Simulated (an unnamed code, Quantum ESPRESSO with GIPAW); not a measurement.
## GaN: NMR parameters from first principles

Wanted: NMR shieldings and quadrupolar couplings for each site of GaN.

Method: DFT, PBE, plane-wave PAW (pslibrary 1.0.0 recipes), scalar-relativistic, GIPAW; a patched development version of the program, in Quantum ESPRESSO with GIPAW 8.0dev (patched build).

The database entry behind the starting cell differs from later determinations by our own check (about 0.3 % short, ideal inner coordinate), so it need not match the best structure at ambient conditions.

**1. The starting structure**

Symmetry: P6_3mc, No. 186, hexagonal system. Conventional cell: a = 3.180 Å, b = 3.180 Å, c = 5.166 Å, α = 90.00°, β = 90.00°, γ = 120.00°. Ga has 4 N at 1.94 to 1.95 Å nearest. N has 4 Ga at 1.94 to 1.95 Å nearest. Farther neighbours and most contacts between anions are not listed.

The cell is an entry of the Crystallography Open Database; it need not be the form that is stable at ambient conditions.

This structure had its atoms relaxed beforehand (DFT, PBE, plane-wave PAW (pslibrary 1.0.0 recipes), Quantum ESPRESSO with GIPAW), starting from the database entry, since shieldings follow bond lengths closely.

**2. Ground state**

The shielding is a linear response of the occupied states, which this run provides. It is converged far beyond what an energy needs, since the response uses the wavefunctions themselves. No empty states are asked for: the response is solved without them. The mesh has a spacing of 0.23 Å⁻¹ at most. The PAW files were made with ld1.x from the pslibrary 1.0.0 recipes, with GIPAW reconstruction switched on.

scf.in

```
&control
  calculation = 'scf'
  prefix = 'x'
  outdir = './tmp/'
  pseudo_dir = './'
/
&system
  ibrav = 0
  nat = 4
  ntyp = 2
  ecutwfc = 70
  ecutrho = 420
  nbnd = 18
/
&electrons
  conv_thr = 1.0d-10
  mixing_beta = 0.7
  electron_maxstep = 100
/
ATOMIC_SPECIES
  Ga 69.723 Ga.pbe-dn-kjpaw_psl.1.0.0-gipaw.UPF
  N 14.007 N.pbe-n-kjpaw_psl.1.0.0-gipaw.UPF
CELL_PARAMETERS angstrom
  3.18000000 0.00000000 0.00000000
  -1.59000000 2.75396078 0.00000000
  0.00000000 0.00000000 5.16600000
ATOMIC_POSITIONS crystal
  Ga 0.66666667 0.33333333 0.49896309
  Ga 0.33333333 0.66666667 -0.00103691
  N 0.66666667 0.33333333 0.87603691
  N 0.33333333 0.66666667 0.37603691
K_POINTS automatic
  10 10 6 0 0 0
```

Command:

```bash
mpirun -np 4 pw.x -nk 4 -in scf.in > scf.out
```

Output:

```text
[...]
as large as its charge; the limit is 4.5
     Functions over the limit replaced by smooth ones with the moment of the charge, as mend_augmentation asks: 1
     This moves results (see INPUT_PW). Waves and levels in the save fit builds from 8.0dev_s219 on
     using ibrav=0 with symmetry is DISCOURAGED, use correct ibrav instead

     bravais-lattice index     =            0
     lattice parameter (alat)  =       6.0093  a.u.
     unit-cell volume          =     305.3064 (a.u.)^3
     number of atoms/cell      =            4
     number of atomic types    =            2
     number of electrons       =        36.00
     number of Kohn-Sham states=           18
     kinetic-energy cutoff     =      70.0000  Ry
     charge density cutoff     =     420.0000  Ry
     scf convergence threshold =      1.0E-10
     mixing beta               =       0.7000
     number of iterations used =            8  plain     mixing
     Exchange-correlation= SLA-PW-PBX-PBC
                           (   1   4   3   4   0   0   0)
[...]
Ga               13.00    69.72300     Ga( 1.00)
     N                 5.00    14.00700     N ( 1.00)

     12 Sym. Ops. (no inversion) found ( 6 have fractional translation)
[...]
number of k points=    56
[...]
Dense  grid:    44457 G-vectors     FFT dimensions: (  40,  40,  64)

     Smooth grid:    24141 G-vectors     FFT dimensions: (  36,  36,  54)

     Initial potential from superposition of free atoms

     starting charge      35.9941, renormalised to      36.0000
     Starting wfcs are   26 randomized atomic wfcs

     Self-consistent Calculation

     iteration #  1     ecut=    70.00 Ry     beta= 0.70
     Davidson diagonalization with overlap
     ethr =  1.00E-02,  avg # of iterations =  1.3

     total energy              =    -611.63196962 Ry
     estimated scf accuracy    <       1.13347675 Ry

     iteration #  2     ecut=    70.00 Ry     beta= 0.70
     Davidson diagonalization with overlap
     ethr =  3.15E-03,  avg # of iterations =  6.0

     total energy              =    -612.12586843 Ry
     estimated scf accuracy    <       1.27670827 Ry

     iteration #  3     ecut=    70.00 Ry     beta= 0.70
     Davidson diagonalization with overlap
     ethr =  3.15E-03,  avg # of iterations =  2.2

     total energy              =    -612.35743069 Ry
     estimated scf accuracy    <       0.03228314 Ry

[...]
total energy              =    -612.42008539 Ry
[...]
iteration # 31     ecut=    70.00 Ry     beta= 0.70
     Davidson diagonalization with overlap
     ethr =  1.27E-11,  avg # of iterations =  1.6

     total energy              =    -612.42008539 Ry
     estimated scf accuracy    <          2.4E-09 Ry

     iteration # 32     ecut=    70.00 Ry     beta= 0.70
     Davidson diagonalization with overlap
     ethr =  6.78E-12,  avg # of iterations =  4.8

     End of self-consistent calculation
     [one-electron energies left out]

!    total energy              =    -612.42008539 Ry
     total all-electron energy =     -7995.347077 Ry
     estimated scf accuracy    <          4.0E-11 Ry

     The total energy is the sum of the following terms:
     one-electron contribution =    -179.75741936 Ry
     hartree contribution      =     129.82348173 Ry
     xc contribution           =     -88.52200387 Ry
     ewald contribution        =    -234.00382630 Ry
     one-center paw contrib.   =    -239.96031758 Ry

     convergence has been achieved in  32 iterations
[...]
JOB DONE.
```

It converged in 32 cycles to an estimated accuracy of 4e-11 Ry, on 56 irreducible k-points.

**3. Shieldings**

A uniform field breaks periodicity, so gipaw.x applies it as a wave of small q and takes the limit. It solves for the first-order states, builds the induced current and gets the field at each nucleus by Biot–Savart; the PAW spheres add what the smooth waves miss near the nuclei. pawproj makes the reconstruction use the PAW data sets' own projectors.

nmr.in

```
&inputgipaw
  job = 'nmr'
  prefix = 'x'
  tmp_dir = './tmp/'
  restart_mode = 'from_scratch'
  verbosity = 'low'
  q_gipaw = 0.01
  spline_ps = .true.
  conv_threshold = 1.0d-11
  use_nmr_macroscopic_shape = .false.
  pawproj(1) = .true.
  pawproj(2) = .true.
/
```

Command:

```bash
mpirun -np 4 gipaw.x -in nmr.in > nmr.out
```

Output:

```text
[banner, memory and clock lines left out]
[a note of our patched build left out]

     Parallelizing q-star over 1 images

     IMPORTANT: XC functional enforced from input :
     Exchange-correlation= PBE
                           (   1   4   3   4   0   0   0)
     Any further DFT definition will be discarded
     Please, verify this is what you really want

     In Ga.pbe-dn-kjpaw_psl.1.0.0-gipaw.UPF the largest augmentation function (projectors 3 and 5, L = 1) is 5.5 times
     as large as its charge; the limit is 4.5
     Functions over the limit replaced by smooth ones with the moment of the charge, as in the saved run: 1

[...]
WARNING: some symmetry operations do not permute x, y and z, so the susceptibility and the shape term are
     wrong: all shieldings move alike (in wurtzite BN nosym gave 13 and 6 ppm more at 3 and 6 points an axis).
     Run pw.x with nosym, and raise the mesh until the susceptibility stays

     alpha_pv=     32.1272 eV

     spline_ps is .false., expect some extrapolation errors

     q-space interpolation up to    84.00 Rydberg

     GIPAW job: nmr
     NMR macroscopic correction: no
[...]
Computing the magnetic susceptibility     isolve=0    ethr=  0.1000E-10
     Starting from scratch
      k-point #    1 of    56      pool #  1
[...]
End of magnetic susceptibility calculation

     f-sum rule (1st term):
           -20.7219         -0.0000          0.0000
            -0.0000        -20.7219         -0.0000
             0.0000         -0.0000        -20.7136

     f-sum rule (2nd term):
            -0.5365          0.0000          0.0000
             0.0000         -0.5365          0.0000
             0.0000          0.0000         -0.5435

     f-sum rule (should be   -21.2528):
           -21.2583         -0.0000          0.0000
            -0.0000        -21.2583         -0.0000
             0.0000         -0.0000        -21.2571

[... susceptibilities left out ...]
     Contributions to the NMR chemical shifts: -------------------------------

     Macroscopic shape contribution in ppm:                    0.00
             0.0000          0.0000          0.0000
             0.0000          0.0000          0.0000
             0.0000          0.0000          0.0000

     Core contribution in ppm:

     Atom  1  Ga  pos: (  0.500000  0.288675  0.810580)  core sigma:        2363.10
     Atom  2  Ga  pos: ( -0.000000  0.577350 -0.001684)  core sigma:        2363.10
     Atom  3  N   pos: (  0.500000  0.288675  1.423147)  core sigma:         235.78
     Atom  4  N   pos: ( -0.000000  0.577350  0.610883)  core sigma:         235.78

     Bare contribution in ppm:

     Atom  1  Ga  pos: (  0.500000  0.288675  0.810580)  bare sigma:        -250.99
[...]
Atom  2  Ga  pos: ( -0.000000  0.577350 -0.001684)  bare sigma:        -250.99
[...]
Atom  3  N   pos: (  0.500000  0.288675  1.423147)  bare sigma:           4.61
[...]
Atom  4  N   pos: ( -0.000000  0.577350  0.610883)  bare sigma:           4.61
[...]
Diamagnetic contribution in ppm:

     Atom  1  Ga  pos: (  0.500000  0.288675  0.810580)  dia sigma:         254.30
[...]
Atom  2  Ga  pos: ( -0.000000  0.577350 -0.001684)  dia sigma:         254.30
[...]
Atom  3  N   pos: (  0.500000  0.288675  1.423147)  dia sigma:           6.33
[...]
Atom  4  N   pos: ( -0.000000  0.577350  0.610883)  dia sigma:           6.33
[...]
Paramagnetic contribution in ppm:

     Atom  1  Ga  pos: (  0.500000  0.288675  0.810580)  para sigma:       -2185.10
[...]
Atom  2  Ga  pos: ( -0.000000  0.577350 -0.001684)  para sigma:       -2185.10
[...]
Atom  3  N   pos: (  0.500000  0.288675  1.423147)  para sigma:         -93.06
[...]
Atom  4  N   pos: ( -0.000000  0.577350  0.610883)  para sigma:         -93.06
[...]
Paramagnetic US occ-occ contribution in ppm:

     Atom  1  Ga  pos: (  0.500000  0.288675  0.810580)  para_oo sigma:          -5.56
[...]
Atom  2  Ga  pos: ( -0.000000  0.577350 -0.001684)  para_oo sigma:          -5.56
[...]
Atom  3  N   pos: (  0.500000  0.288675  1.423147)  para_oo sigma:           5.80
[...]
Atom  4  N   pos: ( -0.000000  0.577350  0.610883)  para_oo sigma:           5.80
[...]
Paramagnetic US L_R Q_R contribution in ppm:

     Atom  1  Ga  pos: (  0.500000  0.288675  0.810580)  para_lq sigma:        1178.71
[...]
Atom  2  Ga  pos: ( -0.000000  0.577350 -0.001684)  para_lq sigma:        1178.71
[...]
Atom  3  N   pos: (  0.500000  0.288675  1.423147)  para_lq sigma:         -43.05
[...]
Atom  4  N   pos: ( -0.000000  0.577350  0.610883)  para_lq sigma:         -43.05
[...]
Total NMR chemical shifts in ppm: ---------------------------------------
     (adopting the Simpson convention for anisotropy and asymmetry)-----------

     Atom  1  Ga  pos: (  0.500000  0.288675  0.810580)  Total sigma:        1354.46
          1368.0126         -0.0000          0.0000
            -0.0000       1368.0126         -0.0000
             0.0000         -0.0000       1327.3482

     Ga      1    anisotropy:    -40.66    eta:    0.0000
[...]
Atom  2  Ga  pos: ( -0.000000  0.577350 -0.001684)  Total sigma:        1354.46
[... its tensor is left out ...]
     Atom  3  N   pos: (  0.500000  0.288675  1.423147)  Total sigma:         116.40
           112.8848          0.0000          0.0000
             0.0000        112.8848         -0.0000
             0.0000         -0.0000        123.4325

     N       3    anisotropy:     10.55    eta:    0.0000
[...]
Atom  4  N   pos: ( -0.000000  0.577350  0.610883)  Total sigma:         116.40
[... its tensor is left out ...]
```

The f-sum rule is met to 0.0055 of 21.3 (0.03 %). Converged shieldings require that this miss be small, but a small miss does not prove them. gipaw.x warns that with these symmetry operations the susceptibility and the shape term are unreliable; the other terms are not touched. This build smooths some augmentation functions of the files as it reads them, which, it says, moves results; by how much was not measured here.

From the symmetric part of each tensor, with principal values σ11 ≤ σ22 ≤ σ33: σ_iso is their mean, the span is σ33 − σ11 and the skew 3(σ_iso − σ22)/span. (gipaw.x prints an anisotropy in another convention.)

```
site  atom no.  atoms in cell  σ_iso (ppm)  span (ppm)   skew
  Ga         1              2         1354          41  -1.00
   N         3              2        116.4        10.5   1.00
```

The macroscopic shape term is switched off. For a spherical sample the valence susceptibility of this run would add about -7 ppm to every site, a rough estimate, since the susceptibility converges slowly and lacks part of the PAW terms, above all in hexagonal and trigonal cells. Differences within the crystal don't depend on it, but shieldings of different compounds can't be compared to better than a few ppm without it.

An axis of order three or more runs through Ga and N, so two principal values coincide and the skew is ±1. In this run the largest span is that of Ga (site symmetry 3m), with principal values 1327, 1368 and 1368 ppm.

How the isotropic values are made up (ppm). The core part is that of the free atom's core; bare is the current of the smooth valence states; the last two are what the PAW spheres add to the diamagnetic and the paramagnetic current:

```
site    core    bare  reconstruction, dia  reconstruction, para
  Ga  2363.1  -251.0                254.3               -1011.9
   N   235.8     4.6                  6.3                -130.3
```

**4. Field gradients**

14N and 71Ga have a quadrupole moment, which couples to the field gradient and broadens the lines. The gradient is a property of the ground-state density and needs no response; it is taken from a second code that counts the whole PAW charge. C_Q = eQV_zz/h, with Q = 0.02044 barn for 14N, 0.107 barn for 71Ga.

This step: DFT, PBE, plane-wave PAW, default files (PAW set soft_2), scalar-relativistic, field gradients (unnamed code), on the same atoms.

input.yaml

```yaml
crystal:
  lattice:
    - [3.18, 0.0, 0.0]
    - [-1.59, 2.753960784, 0.0]
    - [0.0, 0.0, 5.166]
  atoms:
    - { symbol: Ga, position: [0.66666667, 0.33333333, 0.4989630881] }
    - { symbol: Ga, position: [0.33333333, 0.66666667, -0.0010369119] }
    - { symbol: "N", position: [0.66666667, 0.33333333, 0.8760369119] }
    - { symbol: "N", position: [0.33333333, 0.66666667, 0.3760369119] }
kpoints:
  mp_grid: { grid: [10, 10, 6] }
scf:
  occupations: { method: fixed }
hamiltonian:
  xc: pbe
  pseudopotentials: { kind: paw, frozen_core: stored }
output:
  forces: false
  stress: false
  efg: { quadrupole_moments_barn: { Ga: 0.107, "N": 0.02044 } }
  write_density: true
  write_potential: true
  elf: true
  volumetric_format: npy
```

Command:

```bash
dft run input.yaml --threads 4 --pin off --max-ram 8192MiB --backend cpu --events-out ev --progress --plain --runs-dir out
```

Output:

```text
[... set-up, SCF cycles and energies left out ...]
--- PAW observables at the nuclei: V_zz in 10²¹ V/m², potentials from the cell's mean, atoms counted from 1 ---
  atom   1  Ga V_zz =    +0.402759   η = 0.0000   by run symmetry: allowed   C_q = +1.0420 MHz
  atom   2  Ga V_zz =    +0.402759   η = 0.0000   by run symmetry: allowed   C_q = +1.0420 MHz
  atom   3  N  V_zz =    +0.024660   η = 0.0000   by run symmetry: allowed   C_q = +0.0122 MHz
  atom   4  N  V_zz =    +0.024660   η = 0.0000   by run symmetry: allowed   C_q = +0.0122 MHz
--- Band table (eV; the first three rows and the last of 56) ---
  k-point 0: bands = ["-6.2152", "-5.2841", "-3.6478", "-3.6332", "-3.6332", "-3.5703", "-3.5703", "-3.3750", "-3.3750", "-3.2742", "-3.2742", "-2.0141", "2.7423", "8.7901", "8.7901", "9.8158", "9.8410", "9.8410", "11.8187", "14.1357", "19.1113", "19.7804"]
  k-point 1: bands = ["-6.1333", "-5.3159", "-3.6317", "-3.6317", "-3.6254", "-3.5770", "-3.5770", "-3.3656", "-3.3656", "-3.2786", "-3.2786", "-2.3011", "3.2562", "8.8574", "8.8574", "9.0096", "9.7676", "9.7676", "12.4958", "14.1921", "18.9159", "19.8113"]
  k-point 2: bands = ["-5.9149", "-5.4285", "-3.6255", "-3.6255", "-3.5937", "-3.5937", "-3.5322", "-3.3424", "-3.3424", "-3.2924", "-3.2924", "-2.8527", "4.4819", "7.5700", "9.0428", "9.0428", "9.5683", "9.5683", "13.4905", "14.2856", "18.5106", "18.9506"]
  k-point 55: bands = ["-5.1152", "-5.1152", "-3.5186", "-3.5186", "-3.4900", "-3.4900", "-3.3644", "-3.3644", "-3.3177", "-3.3177", "-1.6346", "-1.6346", "3.6415", "3.6415", "5.7732", "5.7732", "8.3397", "8.3397", "16.1303", "16.1303", "17.4475", "17.4475"]

[the lines on potentials at the nuclei are left out]
```

It took 3.2 s on 4 threads; peak memory 0.44 GiB.

Among nuclei of half-integer spin the second-order effect is largest for 71Ga on Ga (spin 3/2, C_Q 1.04 MHz): at 9.4 T it moves the centre of gravity of the MAS line by -1.8 ppm from δ_iso, and by a quarter of that at twice the field, by δ_Q = −(3/40)(C_Q/ν0)²(1 + η²/3)[I(I+1) − 3/4]/[I²(2I−1)²] × 10⁶ ppm with ν0 = 122.4 MHz.

**5. Sites, surroundings and shifts**

Covalently bonded atoms count as neighbours within 1.18 times the sum of their radii. Otherwise a cation's neighbours lie within 1.2 times its shortest bond (1.3 for large cations, each anion's radius taken off where they differ), and an anion's are the cations that count it.

```
site  atom no.  atoms in cell  surroundings     bonds (Å)  σ_iso (ppm)  C_Q (MHz)   η_Q
  Ga         1              2          GaN4  1.94 to 1.95         1354       1.04  0.00
   N         3              2  bound to Ga4  1.94 to 1.95        116.4       0.01  0.00
```

Simulated spectrum: 15N static powder, 16.4 T (70.8 MHz), lines broadened by 1 ppm; the axis counts ppm from the isotropic position of N, as −Δσ; rigid lattice, with dipolar and J couplings left out.

offset (ppm), intensity and a bar:
```
      7.9       0.00 
      7.3       0.00 
      6.7       0.01 
      6.1       0.01 
      5.6       0.01 
      5.0       0.03 #
      4.4       0.10 ###
      3.8       0.51 ###############
      3.2       1.00 ##############################
      2.6       0.77 #######################
      2.1       0.59 ##################
      1.5       0.49 ###############
      0.9       0.43 #############
      0.3       0.39 ############
     -0.3       0.36 ###########
     -0.9       0.33 ##########
     -1.5       0.31 #########
     -2.1       0.29 #########
     -2.7       0.28 ########
     -3.3       0.26 ########
     -3.8       0.25 ########
     -4.4       0.24 #######
     -5.0       0.23 #######
     -5.6       0.22 #######
     -6.2       0.21 ######
     -6.8       0.15 #####
     -7.4       0.05 #
     -7.9       0.01 
     -8.5       0.00 
     -9.1       0.00 
     -9.7       0.00 
    -10.3       0.00 
    -10.9       0.00 
    -11.5       0.00
```

Most prominent maxima (ppm: height): 3.2: 1.00.

**6. What the settings change**

Each row names what was changed: the structure as given shows what the relaxation did; another mesh tests the sampling of the zone; another functional shows how far the paramagnetic term hangs on the exchange-correlation form; another cutoff tests the basis.

Changes of σ_iso (ppm) against the run above (PBE, cutoffs 70 and 420 Ry, mesh 10×10×6). A run is marked as doubtful where the f-sum miss passes 0.015 electrons, or that much for each three atoms in larger cells (with Tl, Pb, Hg, Bi or Sn a third of that, or a mesh spacing over 0.26 Å⁻¹), or where the susceptibility is unphysically large.

```
                                      run  f-sum miss     Ga      N
                       structure as given      0.0057   -0.3   -0.0
                             mesh 13×13×7      0.0016   +0.2   +3.6
                                      LDA      0.0058  -49.1  -12.1
cutoffs 50 and 340 Ry (coarse on purpose)      0.0052   +2.7   +0.1
                      mesh 6×6×4 (marked)        0.13  -11.7  -44.2
```

The largest move is -49.1 ppm, on Ga, from LDA.

**7. Summary of results**

```json
{
  "15N shielding without shape term": "116.4 ppm",
  "14N size of C_Q": "0.01 MHz",
  "71Ga shielding without shape term": "1354 ppm",
  "71Ga size of C_Q": "1.04 MHz"
}
```

What this shows: 15N has one site (bound to Ga4), with isotropic shielding 116.4 ppm (shape term left out). A shift needs a reference, δ = σ_ref − σ, fixed on measured compounds; for 15N of this kind at this level too few were at hand, or they scattered too widely about a line, so none is given. Going to mesh 13×13×7 changes no isotropic shielding by more than 3.7 ppm, a first measure of the error left in that respect. A higher cutoff was not carried through on these files. The cheaper run with cutoffs 50 and 340 Ry is off by 0.100 ppm on N, and by 2.8 ppm at most. The largest change with the functional is 49.1 ppm in absolute shielding; part of that drops out once each functional has its own reference line. This build of gipaw.x prints that it is not audited and that its numbers are no references by themselves. It also reports spline_ps as false although the input sets it; why was not traced. pw.x warned of eigenvalues not converged in some cycles of 1 ground-state run, which then met the threshold.

[Banner, clock, file and message-heading lines were taken out of the pw.x and gipaw.x logs.]

[Logs are printed without paths, hosts, clocks, repeated set-up lines and the standing remarks that a program may print on its own settings, such as how far it seeks lower states.]

[Hosts, paths, dates, database ids (printed as entryN), source tags and the programs' standing remarks are cut or masked in the printed files.]

[Where no reference line passes its bar on scatter, no shift is given, so a measured shift of this compound may stand uncompared.]
